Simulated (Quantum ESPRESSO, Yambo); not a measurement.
An input for Yambo 5.3.0 (SnS2 (P-3m1)):

```
optics
bss
bse
em1s
dipoles
rim_cut
RandQpts= 1000000
RandGvec= 1 RL
Chimod= "HARTREE"
BSKmod= "SEX"
BSEmod= "resonant"
BSSmod= "d"
BSENGexx= 20 Ry
BSENGBlk= 4 Ry
% BSEQptR
 1 | 1 |
%
% BSEBands
 31 | 36 |
%
% BEnRange
 0 | 5 | eV
%
% BDmRange
 0.1 | 0.1 | eV
%
BEnSteps= 101
% BLongDir
 1 | 0 | 0 |
%
% BndsRnXs
 9 | 64 |
%
NGsBlkXs= 4 Ry
% LongDrXs
 1 | 1 | 1 |
%
% KfnQP_E
 0.926 | 1.0 | 1.0 |
%
WRbsWF
FFTGvecs= 38 Ry
```

```sh
OMP_NUM_THREADS=2 mpirun -n 2 yambo -F bse7.in -J bse7 -C bse7 > bse7.log
```

The stored states that it reads are on a 12×12×6 mesh. The structure is trigonal, space group P-3m1 (No. 164). The conventional cell has a = 3.646 Å, b = 3.646 Å, c = 5.893 Å, α = 90.00°, β = 90.00°, γ = 120.00°. Nearest to Sn lie 6 S at 2.58 Å. S has 3 Sn at 2.58 Å nearest. Farther neighbours and most contacts between anions are not listed.

**Question.** Estimate wall time and host memory on 2 MPI ranks of Arm Neoverse V1, shared host.

It took 44 min; on shared hardware allow 22 min to 87 min. Peak host memory was 2.6 GiB.

The kernel grows as the square of the matrix size, and full diagonalisation as its cube.

[Paths, hosts, dates, memory and timing lines, banners, echoed tables and standing remarks are left out of the program output.]

[Logs are printed without paths, hosts, clocks, repeated set-up lines and the standing remarks that a program may print on its own settings, such as how far it seeks lower states.]

[Runs of the session that timed out or met a known fault of the program may be left out.]

[Hosts, paths, dates, database ids (printed as entryN), source tags and the programs' standing remarks are cut or masked in the printed files.]

[This study's Quantum ESPRESSO runs used version 7.5.]
